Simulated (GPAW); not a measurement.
**Cl K-edge XANES of AgCl (P2_1/m)**

What does one-electron theory with a core hole give for the Cl K edge of AgCl (P2_1/m)?

Main program and level: GPAW 26.7.0; X-ray absorption from dipole matrix elements to empty bands, plane-wave PAW LDA.

Most raw output is cut from this account.

## Step 1: The starting structure

Symmetry: P2_1/m, No. 11, monoclinic system. Conventional cell: a = 3.927 Å, b = 4.003 Å, c = 5.599 Å, α = 90.00°, β = 95.63°, γ = 90.00°. Ag has 6 Cl at 2.77 to 2.90 Å nearest. Cl has 6 Ag at 2.77 to 2.90 Å nearest. Farther neighbours and most contacts between anions are not listed.

Coordinates:

```
Ag Cl
1.0
     3.92688    0.00000    0.00000
     0.00000    4.00305    0.00000
    -0.54915    0.00000    5.57242
Ag Cl
2 2
Direct
  0.81598 0.75000 0.78192
  0.18402 0.25000 0.21808
  0.29234 0.25000 0.73744
  0.70766 0.75000 0.26256
```

## Step 2: Ground state of the crystal

The ground state comes first: it tells whether the system has a gap, which decides how the excited electron is treated.

The input, scf.py:

```python
import numpy as np
from ase import Atoms
from ase.parallel import parprint, paropen
from gpaw import GPAW, PW, FermiDirac, Mixer, MixerDif, setup_paths
from gpaw.test import gen
setup_paths.insert(0, '.')
gen('Cl', name='nch1s', xcname='LDA', corehole=(1, 0, 0), write_xml=True)
from gpaw.mpi import world
world.barrier()

atoms = Atoms('Ag2Cl2',
    cell=[[3.926879, 0, 0],
     [0, 4.003047, 0],
     [-0.549155, 0, 5.572425]],
    scaled_positions=[[0.815981, 0.75, 0.781919],
     [0.184019, 0.25, 0.218081],
     [0.292342, 0.25, 0.737436],
     [0.707658, 0.75, 0.262564]],
    pbc=True)
atoms.calc = calc = GPAW(legacy_gpaw=True, mode=PW(430, force_complex_dtype=True), xc='LDA', setups={2: 'nch1s'},
    kpts={'size': (6, 6, 5), 'gamma': True}, occupations=FermiDirac(0.05),
    charge=0, mixer=Mixer(0.1, 5, 50), maxiter=150,
    convergence={'density': 0.0001, 'eigenstates': 1e-6}, txt='scf.txt')
energy = atoms.get_potential_energy() + calc.get_reference_energy()
ef = calc.get_fermi_level()
out = dict(energy=energy, fermi=ef, forces=atoms.get_forces().tolist())
parprint(f'all-electron energy {energy:.4f} eV, Fermi level {ef:.4f} eV')
ev = np.array([[calc.get_eigenvalues(k, s) for k in range(len(calc.get_ibz_k_points()))] for s in range(calc.get_number_of_spins())])
out['homo'], out['lumo'], out['counts'] = ev[ev < ef].max(), ev[ev > ef].min(), sorted(set((ev < ef).sum((0, 2)).tolist()))
out['filled'] = (ev[:, 0] < ef).sum(1).tolist()
import json
with paropen('out.json', 'w') as f:
    json.dump(out, f)
```

Run with:

```console
> OMP_NUM_THREADS=1 mpirun -n 4 gpaw python scf.py
```

Elapsed: 16 s, on 4 MPI ranks of Intel Xeon Platinum 8375C at 2.90GHz (Ice Lake), shared host; peak memory 0.22 GiB; 62 s of CPU time.

The mesh shows a gap of 0.55 eV, so the hole is first treated in a charged cell, without the excited electron.

## Step 3: Spectrum without a core hole, Cl atom 3

Without a hole the spectrum is the empty density of states of the right symmetry on the absorber, weighted by matrix elements. It needs only the small cell and serves as the baseline. The data set with a hole of occupation 0 only carries the core orbital.

The absorber has 3 Ag at 2.77 Å, 2 Ag at 2.86 Å and 1 Ag at 2.90 Å (distorted octahedral, site symmetry m).

The input, xas.py:

```python
import numpy as np
from ase import Atoms
from ase.parallel import parprint, paropen
from gpaw import GPAW, PW, FermiDirac, Mixer, MixerDif, setup_paths
from gpaw.test import gen
setup_paths.insert(0, '.')
gen('Cl', name='nch1s', xcname='LDA', corehole=(1, 0, 0), write_xml=True)
from gpaw.mpi import world
world.barrier()

atoms = Atoms('Ag2Cl2',
    cell=[[3.926879, 0, 0],
     [0, 4.003047, 0],
     [-0.549155, 0, 5.572425]],
    scaled_positions=[[0.815981, 0.75, 0.781919],
     [0.184019, 0.25, 0.218081],
     [0.292342, 0.25, 0.737436],
     [0.707658, 0.75, 0.262564]],
    pbc=True)
atoms.calc = calc = GPAW(legacy_gpaw=True, mode=PW(430, force_complex_dtype=True), xc='LDA', setups={2: 'nch1s'},
    kpts={'size': (6, 6, 5), 'gamma': True}, occupations=FermiDirac(0.02),
    charge=0, mixer=Mixer(0.1, 5, 50), maxiter=150,
    convergence={'density': 0.0001, 'eigenstates': 1e-6}, txt='scf.txt')
energy = atoms.get_potential_energy() + calc.get_reference_energy()
ef = calc.get_fermi_level()
out = dict(energy=energy, fermi=ef, forces=atoms.get_forces().tolist())
parprint(f'all-electron energy {energy:.4f} eV, Fermi level {ef:.4f} eV')
ev = np.array([[calc.get_eigenvalues(k, s) for k in range(len(calc.get_ibz_k_points()))] for s in range(calc.get_number_of_spins())])
out['homo'], out['lumo'], out['counts'] = ev[ev < ef].max(), ev[ev > ef].min(), sorted(set((ev < ef).sum((0, 2)).tolist()))
out['filled'] = (ev[:, 0] < ef).sum(1).tolist()

from ase.units import Ha
from gpaw.xas import dipole_matrix_elements
nb = int(calc.get_number_of_electrons() / 2) + 55
top, nb = nb, nb + 8 + nb // 12
nscf = calc.fixed_density(kpts={'size': (6, 6, 4), 'gamma': True}, nbands=nb,
    convergence={'bands': top, 'eigenstates': 5e-3}, maxiter=60, txt='nscf.txt')
cell = atoms.cell.array
ops = [cell.T @ U.T @ np.linalg.inv(cell.T) for U in nscf.wfs.kd.symmetry.op_scc]
filled = [24]  # bands filled in the ground state, by spin
E = np.arange(-25, 34, 0.1)
fwhm = np.interp(E, [4, 25], [0.9, 3.5])
Y, X, zero, highest = 0, 0, 1e9, 1e9
for spin in range(nscf.get_number_of_spins()):
    wfs = nscf.wfs
    mine = wfs.bd.get_slice()  # this rank's bands
    A = dipole_matrix_elements(wfs.setups[2])
    eps = np.zeros((wfs.kd.nibzkpts, nb))
    d = np.zeros((3, A.shape[1], wfs.kd.nibzkpts, nb), complex)
    for kpt in wfs.kpt_u:
        if kpt.s == spin and 2 in kpt.P_ani:
            eps[kpt.k, mine] = kpt.eps_n * Ha
            d[:, :, kpt.k, mine] = (kpt.weight * wfs.nspins / 2) ** 0.5 * np.inner(A, kpt.P_ani[2])
    world.sum(eps)
    world.sum(d)
    T = np.einsum('amkn,bmkn->abkn', d, d.conj()).real
    T = sum(np.einsum('ai,ijkn,bj->abkn', R, T, R) for R in ops) / len(ops)
    empty = np.ones_like(eps, bool) & (np.arange(nb) >= filled[spin])
    zero, highest = min(zero, eps[empty].min()), min(highest, eps[:, top - 1].min())
    lines = [(eps, T, empty)] if spin == 0 else lines + [(eps, T, empty)]
for eps, T, empty in lines:
    f = np.einsum('aakn->akn', T).reshape(3, -1)
    x = eps.ravel() - zero
    w = np.interp(x, E, fwhm) / 2.35482
    g = np.exp(-0.5 * ((E[:, None] - x) / w) ** 2) / (w * (2 * np.pi) ** 0.5)
    Y = Y + (f * empty.ravel()) @ g.T
    X = X + (f * ~empty.ravel()) @ g.T
out.update(E=E.round(2).tolist(), xas=Y.tolist(), xes=X.tolist(), zero=zero, valid=highest - zero, nk=len(eps), nb=nb)
for i in range(0, len(E), 10):
    parprint(f'{E[i]:7.2f}', *(f'{v:10.3e}' for v in Y[:, i]))
import json
with paropen('out.json', 'w') as f:
    json.dump(out, f)
```

Run with:

```console
> OMP_NUM_THREADS=1 mpirun -n 4 gpaw python xas.py
```

Wall time 35 s (4 MPI ranks); peak memory 0.35 GiB; 2.3 min of CPU time.

The Cl K spectrum, Cl atom 3, no core hole (energy from the lowest empty level; intensity scaled to a mean of 1 over the first 20 eV; polarised curves are means over the symmetry-equivalent atoms):

| E (eV) | isotropic | ε ∥ x | ε ∥ y | ε ∥ z |
| --- | --- | --- | --- | --- |
| -2.0 | 0.00 | 0.00 | 0.00 | 0.00 |
| -1.4 | 0.00 | 0.00 | 0.00 | 0.00 |
| -0.8 | 0.00 | 0.00 | 0.00 | 0.00 |
| -0.2 | 0.00 | 0.00 | 0.00 | 0.00 |
| 0.4 | 0.04 | 0.04 | 0.04 | 0.04 |
| 1.0 | 0.17 | 0.15 | 0.14 | 0.21 |
| 1.6 | 0.38 | 0.39 | 0.33 | 0.41 |
| 2.2 | 0.94 | 1.04 | 0.86 | 0.93 |
| 2.8 | 1.86 | 2.10 | 1.64 | 1.85 |
| 3.4 | 1.87 | 1.91 | 1.91 | 1.79 |
| 4.0 | 1.24 | 1.18 | 1.50 | 1.03 |
| 4.6 | 0.65 | 0.55 | 0.77 | 0.64 |
| 5.2 | 0.99 | 0.88 | 1.08 | 1.01 |
| 5.8 | 1.36 | 1.35 | 1.36 | 1.36 |
| 6.4 | 1.76 | 1.74 | 1.77 | 1.79 |
| 7.0 | 2.28 | 2.29 | 2.41 | 2.14 |
| 7.6 | 2.31 | 2.45 | 2.49 | 1.98 |
| 8.2 | 1.74 | 1.82 | 1.74 | 1.66 |
| 8.8 | 1.19 | 1.08 | 1.09 | 1.40 |
| 9.4 | 0.86 | 0.77 | 0.80 | 1.02 |
| 10.0 | 0.69 | 0.69 | 0.66 | 0.73 |
| 10.6 | 0.64 | 0.67 | 0.59 | 0.65 |
| 11.2 | 0.59 | 0.62 | 0.51 | 0.64 |
| 11.8 | 0.51 | 0.52 | 0.43 | 0.58 |
| 12.4 | 0.44 | 0.44 | 0.39 | 0.49 |
| 13.0 | 0.43 | 0.44 | 0.40 | 0.45 |
| 13.6 | 0.48 | 0.51 | 0.47 | 0.47 |
| 14.2 | 0.58 | 0.61 | 0.57 | 0.54 |
| 14.8 | 0.71 | 0.73 | 0.73 | 0.65 |
| 15.4 | 0.85 | 0.87 | 0.90 | 0.79 |
| 16.0 | 0.99 | 0.99 | 1.06 | 0.93 |
| 16.6 | 1.11 | 1.09 | 1.18 | 1.06 |
| 17.2 | 1.17 | 1.15 | 1.22 | 1.15 |
| 17.8 | 1.16 | 1.14 | 1.17 | 1.17 |
| 18.4 | 1.10 | 1.08 | 1.08 | 1.13 |
| 19.0 | 1.02 | 1.00 | 1.02 | 1.05 |
| 19.6 | 0.98 | 0.95 | 1.00 | 1.01 |
| 20.2 | 0.99 | 0.93 | 1.02 | 1.01 |
| 20.8 | 1.01 | 0.95 | 1.04 | 1.03 |
| 21.4 | 1.01 | 0.97 | 1.02 | 1.05 |
| 22.0 | 1.00 | 0.99 | 0.97 | 1.05 |
| 22.6 | 0.98 | 1.00 | 0.92 | 1.03 |
| 23.2 | 0.97 | 1.00 | 0.88 | 1.01 |
| 23.8 | 0.97 | 1.00 | 0.89 | 1.01 |
| 24.4 | 1.00 | 1.03 | 0.94 | 1.03 |
| 25.0 | 1.06 | 1.09 | 1.02 | 1.08 |
| 25.6 | 1.16 | 1.19 | 1.13 | 1.15 |
| 26.2 | 1.27 | 1.31 | 1.25 | 1.24 |
| 26.8 | 1.36 | 1.41 | 1.35 | 1.31 |
| 27.4 | 1.40 | 1.46 | 1.42 | 1.34 |
| 28.0 | 1.39 | 1.44 | 1.43 | 1.31 |
| 28.6 | 1.33 | 1.37 | 1.39 | 1.24 |
| 29.2 | 1.25 | 1.26 | 1.33 | 1.16 |
| 29.8 | 1.16 | 1.15 | 1.26 | 1.08 |
| 30.4 | 1.09 | 1.06 | 1.18 | 1.03 |
| 31.0 | 1.03 | 0.99 | 1.11 | 1.00 |
| 31.6 | 0.99 | 0.93 | 1.05 | 0.98 |

Main maxima below 24 eV (height): 3.1 eV (1.97), 7.3 eV (2.39) and 17.4 eV (1.18). A K edge sees empty p states on the absorber.

The same matrix elements for filled bands give the Cl K emission of Cl atom 3 (ground-state approximation; energy from the lowest empty level, largest value 1):

| E (eV) | emission |
| --- | --- |
| -24.00 | 0.00 |
| -23.25 | 0.00 |
| -22.50 | 0.00 |
| -21.75 | 0.00 |
| -21.00 | 0.00 |
| -20.25 | 0.00 |
| -19.50 | 0.00 |
| -18.75 | 0.00 |
| -18.00 | 0.00 |
| -17.25 | 0.00 |
| -16.50 | 0.00 |
| -15.75 | 0.00 |
| -15.00 | 0.00 |
| -14.25 | 0.00 |
| -13.50 | 0.00 |
| -12.75 | 0.00 |
| -12.00 | 0.00 |
| -11.25 | 0.00 |
| -10.50 | 0.00 |
| -9.75 | 0.00 |
| -9.00 | 0.00 |
| -8.25 | 0.00 |
| -7.50 | 0.00 |
| -6.75 | 0.00 |
| -6.00 | 0.04 |
| -5.25 | 0.45 |
| -4.50 | 0.97 |
| -3.75 | 0.68 |
| -3.00 | 0.23 |
| -2.25 | 0.38 |
| -1.50 | 0.54 |
| -0.75 | 0.37 |
| 0.00 | 0.03 |
| 0.75 | 0.00 |
| 1.50 | 0.00 |
| 2.25 | 0.00 |
| 3.00 | 0.00 |

Emission maxima: -4.4 eV (1.00) and -1.4 eV (0.55).

## Step 4: Supercell without a hole, the energy reference

The photon energy needs a difference of total energies, so the cell and mesh of the coming hole run are first run without a hole.

scf.py: that of step 2 with these lines changed.

```diff
@@ -10,13 +10,17 @@
 
-atoms = Atoms('Ag2Cl2',
-    cell=[[3.926879, 0, 0],
-     [0, 4.003047, 0],
-     [-0.549155, 0, 5.572425]],
-    scaled_positions=[[0.815981, 0.75, 0.781919],
-     [0.184019, 0.25, 0.218081],
-     [0.292342, 0.25, 0.737436],
-     [0.707658, 0.75, 0.262564]],
+atoms = Atoms('Ag4Cl4',
+    cell=[[-3.926879, 4.003047, 0],
+     [-3.926879, -4.003047, 0],
+     [3.377724, 0, 5.572425]],
+    scaled_positions=[[0.357969, 0.607969, 0.781919],
+     [0.857969, 0.107969, 0.781919],
+     [0.142031, 0.892031, 0.218081],
+     [0.642031, 0.392031, 0.218081],
+     [0.347547, 0.097547, 0.737436],
+     [0.847547, 0.597547, 0.737436],
+     [0.152453, 0.402453, 0.262564],
+     [0.652453, 0.902453, 0.262564]],
     pbc=True)
-atoms.calc = calc = GPAW(legacy_gpaw=True, mode=PW(430, force_complex_dtype=True), xc='LDA', setups={2: 'nch1s'},
-    kpts={'size': (6, 6, 5), 'gamma': True}, occupations=FermiDirac(0.05),
+atoms.calc = calc = GPAW(legacy_gpaw=True, mode=PW(430, force_complex_dtype=True), xc='LDA', setups={4: 'nch1s'},
+    kpts={'size': (4, 4, 3), 'gamma': True}, occupations=FermiDirac(0.02),
     charge=0, mixer=Mixer(0.1, 5, 50), maxiter=150,
```

Run with:

```console
> OMP_NUM_THREADS=1 mpirun -n 4 gpaw python scf.py
```

Elapsed: 25 s, on 4 MPI ranks; peak memory 0.25 GiB; 1.7 min of CPU time.

Reference energy: -627961.485 eV with the cores included.

## Step 5: Spectrum with FCH, Cl atom 3

The holes are 5.6 Å apart. In GPAW the data set carries the hole's charge, so charge=0 means a charged cell and charge=-1 a neutral one. The excited electron is left out and a uniform background balances the charge. After the field has converged, empty bands are computed with the density fixed and the dipole matrix elements are summed.

xas.py: that of step 3 with these lines changed.

```diff
@@ -6,3 +6,3 @@
 setup_paths.insert(0, '.')
-gen('Cl', name='nch1s', xcname='LDA', corehole=(1, 0, 0), write_xml=True)
+gen('Cl', name='fch1s', xcname='LDA', corehole=(1, 0, 1), write_xml=True)
 from gpaw.mpi import world
@@ -10,13 +10,17 @@
 
-atoms = Atoms('Ag2Cl2',
-    cell=[[3.926879, 0, 0],
-     [0, 4.003047, 0],
-     [-0.549155, 0, 5.572425]],
-    scaled_positions=[[0.815981, 0.75, 0.781919],
-     [0.184019, 0.25, 0.218081],
-     [0.292342, 0.25, 0.737436],
-     [0.707658, 0.75, 0.262564]],
+atoms = Atoms('Ag4Cl4',
+    cell=[[-3.926879, 4.003047, 0],
+     [-3.926879, -4.003047, 0],
+     [3.377724, 0, 5.572425]],
+    scaled_positions=[[0.357969, 0.607969, 0.781919],
+     [0.857969, 0.107969, 0.781919],
+     [0.142031, 0.892031, 0.218081],
+     [0.642031, 0.392031, 0.218081],
+     [0.347547, 0.097547, 0.737436],
+     [0.847547, 0.597547, 0.737436],
+     [0.152453, 0.402453, 0.262564],
+     [0.652453, 0.902453, 0.262564]],
     pbc=True)
-atoms.calc = calc = GPAW(legacy_gpaw=True, mode=PW(430, force_complex_dtype=True), xc='LDA', setups={2: 'nch1s'},
-    kpts={'size': (6, 6, 5), 'gamma': True}, occupations=FermiDirac(0.02),
+atoms.calc = calc = GPAW(legacy_gpaw=True, mode=PW(430, force_complex_dtype=True), xc='LDA', setups={4: 'fch1s'},
+    kpts={'size': (4, 4, 3), 'gamma': True}, occupations=FermiDirac(0.02),
     charge=0, mixer=Mixer(0.1, 5, 50), maxiter=150,
@@ -33,5 +37,5 @@
 from gpaw.xas import dipole_matrix_elements
-nb = int(calc.get_number_of_electrons() / 2) + 55
+nb = int(calc.get_number_of_electrons() / 2) + 107
 top, nb = nb, nb + 8 + nb // 12
-nscf = calc.fixed_density(kpts={'size': (6, 6, 4), 'gamma': True}, nbands=nb,
+nscf = calc.fixed_density(kpts={'size': (5, 5, 4), 'gamma': True}, nbands=nb,
     convergence={'bands': top, 'eigenstates': 5e-3}, maxiter=60, txt='nscf.txt')
@@ -39,4 +43,4 @@
 ops = [cell.T @ U.T @ np.linalg.inv(cell.T) for U in nscf.wfs.kd.symmetry.op_scc]
-filled = [24]  # bands filled in the ground state, by spin
-E = np.arange(-25, 34, 0.1)
+filled = [48]  # bands filled in the ground state, by spin
+E = np.arange(-6, 34, 0.1)
 fwhm = np.interp(E, [4, 25], [0.9, 3.5])
@@ -46,3 +50,3 @@
     mine = wfs.bd.get_slice()  # this rank's bands
-    A = dipole_matrix_elements(wfs.setups[2])
+    A = dipole_matrix_elements(wfs.setups[4])
     eps = np.zeros((wfs.kd.nibzkpts, nb))
@@ -50,5 +54,5 @@
     for kpt in wfs.kpt_u:
-        if kpt.s == spin and 2 in kpt.P_ani:
+        if kpt.s == spin and 4 in kpt.P_ani:
             eps[kpt.k, mine] = kpt.eps_n * Ha
-            d[:, :, kpt.k, mine] = (kpt.weight * wfs.nspins / 2) ** 0.5 * np.inner(A, kpt.P_ani[2])
+            d[:, :, kpt.k, mine] = (kpt.weight * wfs.nspins / 2) ** 0.5 * np.inner(A, kpt.P_ani[4])
     world.sum(eps)
```

Run with:

```console
> OMP_NUM_THREADS=1 mpirun -n 4 gpaw python xas.py
```

It took 98 s on 4 MPI ranks; peak memory 0.49 GiB; 6.5 min of CPU time.

The Cl K spectrum, Cl atom 3, full core hole (charged cell) (energy from the lowest empty level; intensity scaled to a mean of 1 over the first 20 eV; polarised curves are means over the symmetry-equivalent atoms):

| E (eV) | isotropic | ε ∥ x | ε ∥ y | ε ∥ z |
| --- | --- | --- | --- | --- |
| -2.0 | 0.00 | 0.00 | 0.00 | 0.00 |
| -1.4 | 0.00 | 0.00 | 0.00 | 0.00 |
| -0.8 | 0.00 | 0.00 | 0.00 | 0.00 |
| -0.2 | 0.00 | 0.00 | 0.00 | 0.00 |
| 0.4 | 0.04 | 0.04 | 0.04 | 0.03 |
| 1.0 | 0.11 | 0.12 | 0.11 | 0.11 |
| 1.6 | 0.37 | 0.43 | 0.38 | 0.30 |
| 2.2 | 1.01 | 1.25 | 1.02 | 0.75 |
| 2.8 | 1.43 | 1.58 | 1.32 | 1.39 |
| 3.4 | 1.34 | 1.16 | 1.27 | 1.59 |
| 4.0 | 0.87 | 0.53 | 0.84 | 1.24 |
| 4.6 | 0.67 | 0.54 | 0.76 | 0.71 |
| 5.2 | 1.06 | 1.05 | 1.19 | 0.93 |
| 5.8 | 1.65 | 1.72 | 1.79 | 1.45 |
| 6.4 | 2.29 | 2.52 | 2.60 | 1.75 |
| 7.0 | 2.41 | 2.61 | 2.67 | 1.95 |
| 7.6 | 1.82 | 1.93 | 1.87 | 1.66 |
| 8.2 | 1.13 | 1.13 | 0.99 | 1.28 |
| 8.8 | 0.75 | 0.63 | 0.57 | 1.06 |
| 9.4 | 0.58 | 0.46 | 0.43 | 0.86 |
| 10.0 | 0.52 | 0.44 | 0.40 | 0.71 |
| 10.6 | 0.51 | 0.48 | 0.40 | 0.64 |
| 11.2 | 0.48 | 0.47 | 0.40 | 0.57 |
| 11.8 | 0.43 | 0.41 | 0.38 | 0.50 |
| 12.4 | 0.42 | 0.40 | 0.40 | 0.47 |
| 13.0 | 0.48 | 0.49 | 0.48 | 0.48 |
| 13.6 | 0.61 | 0.66 | 0.62 | 0.55 |
| 14.2 | 0.78 | 0.88 | 0.82 | 0.65 |
| 14.8 | 0.98 | 1.07 | 1.05 | 0.82 |
| 15.4 | 1.16 | 1.21 | 1.25 | 1.02 |
| 16.0 | 1.29 | 1.28 | 1.38 | 1.22 |
| 16.6 | 1.38 | 1.32 | 1.44 | 1.38 |
| 17.2 | 1.41 | 1.35 | 1.42 | 1.46 |
| 17.8 | 1.37 | 1.33 | 1.36 | 1.43 |
| 18.4 | 1.29 | 1.26 | 1.28 | 1.33 |
| 19.0 | 1.22 | 1.19 | 1.22 | 1.24 |
| 19.6 | 1.19 | 1.15 | 1.21 | 1.21 |
| 20.2 | 1.20 | 1.15 | 1.22 | 1.23 |
| 20.8 | 1.22 | 1.17 | 1.22 | 1.26 |
| 21.4 | 1.22 | 1.19 | 1.20 | 1.26 |
| 22.0 | 1.20 | 1.21 | 1.15 | 1.25 |
| 22.6 | 1.19 | 1.23 | 1.11 | 1.22 |
| 23.2 | 1.19 | 1.24 | 1.11 | 1.21 |
| 23.8 | 1.22 | 1.28 | 1.15 | 1.22 |
| 24.4 | 1.28 | 1.34 | 1.23 | 1.26 |
| 25.0 | 1.37 | 1.42 | 1.34 | 1.34 |
| 25.6 | 1.47 | 1.52 | 1.46 | 1.42 |
| 26.2 | 1.56 | 1.61 | 1.56 | 1.50 |
| 26.8 | 1.60 | 1.65 | 1.62 | 1.53 |
| 27.4 | 1.59 | 1.63 | 1.63 | 1.52 |
| 28.0 | 1.52 | 1.53 | 1.59 | 1.45 |
| 28.6 | 1.42 | 1.40 | 1.51 | 1.35 |
| 29.2 | 1.31 | 1.26 | 1.41 | 1.25 |
| 29.8 | 1.20 | 1.14 | 1.30 | 1.16 |
| 30.4 | 1.12 | 1.06 | 1.20 | 1.11 |
| 31.0 | 1.07 | 1.01 | 1.12 | 1.08 |
| 31.6 | 1.05 | 0.99 | 1.07 | 1.08 |

Main maxima below 24 eV (height): 3.0 eV (1.47), 6.8 eV (2.46) and 17.1 eV (1.41). 

The hole costs E(hole) − E(ground) = 2820.38 eV, and the lowest empty level of the hole cell on the spectrum's mesh lies at 3.74 eV, which puts the zero at 2824.12 eV. One term is added: -17.80 eV, since the hole is spin-paired here and a spin-polarised one costs that much less in the free atom (computed apart). The photon energy is then 2806.32 eV. The functional and the charged cell's background leave an error in such absolute values: in the free atom LDA prices this hole 9.7 eV below PBE (computed apart), and PBE is itself good to a few eV.

## Step 6: Spectrum with HCH, Cl atom 3

The holes are 5.6 Å apart. The data set carries half a charge, which charge=0 leaves uncompensated but for the background. Half a hole is Slater's transition state, a compromise that weakens the attraction. After the field has converged, empty bands are computed with the density fixed and the dipole matrix elements are summed.

Changed against the first core-hole run: core hole from full to half.

xas.py: that of step 5 with these lines changed.

```diff
@@ -6,3 +6,3 @@
 setup_paths.insert(0, '.')
-gen('Cl', name='fch1s', xcname='LDA', corehole=(1, 0, 1), write_xml=True)
+gen('Cl', name='hch1s', xcname='LDA', corehole=(1, 0, 0.5), write_xml=True)
 from gpaw.mpi import world
@@ -23,3 +23,3 @@
     pbc=True)
-atoms.calc = calc = GPAW(legacy_gpaw=True, mode=PW(430, force_complex_dtype=True), xc='LDA', setups={4: 'fch1s'},
+atoms.calc = calc = GPAW(legacy_gpaw=True, mode=PW(430, force_complex_dtype=True), xc='LDA', setups={4: 'hch1s'},
     kpts={'size': (4, 4, 3), 'gamma': True}, occupations=FermiDirac(0.02),
```

Run time: 94 s. Hardware: 4 MPI ranks; peak memory 0.48 GiB.

| E (eV) | first run | this run |
| --- | --- | --- |
| -2.0 | 0.00 | 0.00 |
| -1.0 | 0.00 | 0.00 |
| 0.0 | 0.01 | 0.01 |
| 1.0 | 0.11 | 0.14 |
| 2.0 | 0.79 | 0.81 |
| 3.0 | 1.47 | 1.76 |
| 4.0 | 0.87 | 0.98 |
| 5.0 | 0.90 | 0.83 |
| 6.0 | 1.88 | 1.64 |
| 7.0 | 2.41 | 2.41 |
| 8.0 | 1.33 | 1.69 |
| 9.0 | 0.68 | 0.87 |
| 10.0 | 0.52 | 0.60 |
| 11.0 | 0.49 | 0.56 |
| 12.0 | 0.42 | 0.44 |
| 13.0 | 0.48 | 0.44 |
| 14.0 | 0.72 | 0.60 |
| 15.0 | 1.04 | 0.88 |
| 16.0 | 1.29 | 1.14 |
| 17.0 | 1.41 | 1.28 |
| 18.0 | 1.35 | 1.24 |
| 19.0 | 1.22 | 1.12 |
| 20.0 | 1.19 | 1.09 |
| 21.0 | 1.22 | 1.11 |
| 22.0 | 1.20 | 1.10 |
| 23.0 | 1.18 | 1.07 |
| 24.0 | 1.23 | 1.10 |
| 25.0 | 1.37 | 1.21 |
| 26.0 | 1.53 | 1.38 |
| 27.0 | 1.60 | 1.50 |
| 28.0 | 1.52 | 1.48 |
| 29.0 | 1.34 | 1.33 |
| 30.0 | 1.17 | 1.17 |
| 31.0 | 1.07 | 1.06 |
| 32.0 | 1.04 | 1.01 |

Against the first run the r.m.s. difference is 13 %. The highest intensity below 16 eV goes from 6.8 eV (2.46) to 7.1 eV (2.42).

## Step 7: Supercell without a hole, the energy reference

The cutoff changes for the next run, so it gets a reference energy of its own.

scf.py: that of step 4 with these lines changed.

```diff
@@ -23,3 +23,3 @@
     pbc=True)
-atoms.calc = calc = GPAW(legacy_gpaw=True, mode=PW(430, force_complex_dtype=True), xc='LDA', setups={4: 'nch1s'},
+atoms.calc = calc = GPAW(legacy_gpaw=True, mode=PW(160, force_complex_dtype=True), xc='LDA', setups={4: 'nch1s'},
     kpts={'size': (4, 4, 3), 'gamma': True}, occupations=FermiDirac(0.02),
```

Run with:

```console
> OMP_NUM_THREADS=1 mpirun -n 4 gpaw python scf.py
```

The job ended after 8.7 s (4 MPI ranks; peak memory 0.19 GiB; 34 s of CPU time).

The run finished; it serves as a test, and its numbers are not taken as the result.

[end of part 1 of 2]

[Logs are printed without paths, hosts, clocks, repeated set-up lines and the standing remarks that a program may print on its own settings, such as how far it seeks lower states.]

[Hosts, paths, dates, database ids (printed as entryN), source tags and the programs' standing remarks are cut or masked in the printed files.]

[Lists of maxima count a maximum above −3 eV only where it reaches 4 % of the highest in the window and stands out from its surroundings by 2 % of it (1.5 % where it reaches 55 %); shoulders and weaker maxima are passed over, and of the rest the first, up to two pre-edge ones and the few strongest are named.]
